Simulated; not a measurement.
## MnAlGe: which magnetic order is lowest: cost of one run

PBEsol; plane-wave spin-polarised DFT, collinear, default PAW files, self-consistent single point. The cell holds 12 atoms.

The cell is doubled to 12 atoms to hold this order.

input.yaml

```yaml
crystal:
  lattice:
    - [3.914, 0.0, 0.0]
    - [0.0, 7.828, 0.0]
    - [0.0, 0.0, 5.933]
  atoms:
    - { symbol: Mn, position: [0.0, 0.0, 0.0], spin: 3.5 }
    - { symbol: Mn, position: [0.0, 0.5, 0.0], spin: -3.5 }
    - { symbol: Mn, position: [0.5, 0.25, 0.0], spin: 3.5 }
[... 3 atom lines left out ...]
    - { symbol: Al, position: [0.0, 0.25, 0.273] }
    - { symbol: Al, position: [0.0, 0.75, 0.273] }
    - { symbol: Ge, position: [0.5, 0.0, 0.28] }
    - { symbol: Ge, position: [0.5, 0.5, 0.28] }
    - { symbol: Ge, position: [0.0, 0.25, 0.72] }
    - { symbol: Ge, position: [0.0, 0.75, 0.72] }
magnetization:
  spin_polarized: true
kpoints:
  mp_grid: { grid: [10, 5, 6] }
hamiltonian:
  xc: pbesol
scf:
  occupations: { method: fermi_dirac, width: 0.1 }
  lower_state_search: "off"
checkpoint:
  write: ground.run
  compress: false
  write_wavefunctions: false
  write_every: 100000
```

Command:

```console
$ dft run input.yaml --threads 4 --pin off --max-ram 15360MiB --backend cpu --events-out ev --progress --plain --runs-dir out
```

The cutoff in use is 420 eV. For reference, a run of the same kind (6 atoms, 84 k-points, 43 bands, 1,787 plane waves and two spins; 13 SCF cycles) took 13 s and 0.7 GiB on the same hardware.

Q: Estimate wall time and peak memory on 4 threads of Arm Neoverse V1, shared host.

A cutoff of 420 eV is a sphere of radius 10.5 Å⁻¹, so a cell of 182 Å³ holds about V·G³/6π² = 3,553 plane waves. Symmetry cuts the 10×5×6 mesh from 300 to 96 points. The run has 96 k-points, 86 bands, 3,561 plane waves and two spins. Taking the work of a cycle as k-points × spins × bands × plane waves, that is 4.6 times the reference, or 60 s at the reference's 13 cycles. The run needed as many. One copy of the wavefunctions takes 0.88 GiB at 16 bytes a coefficient, against 0.19 GiB in the reference; grids, projectors and work arrays come on top. Measured: about 40 s, with a peak of 1.9 GiB. The run was quicker than this simple count says.

[Logs and program files are shortened in this print: banners, set-up blocks, solver, clock and traceback lines can be left out without a mark of their own.]

[Logs are printed without paths, hosts, clocks, repeated set-up lines and the standing remarks that a program may print on its own settings, such as how far it seeks lower states.]

[Hosts, paths, dates, database ids (printed as entryN), source tags and the programs' standing remarks are cut or masked in the printed files.]

[Where a cell is said to come from a database of computed structures, the database is the Materials Project.]
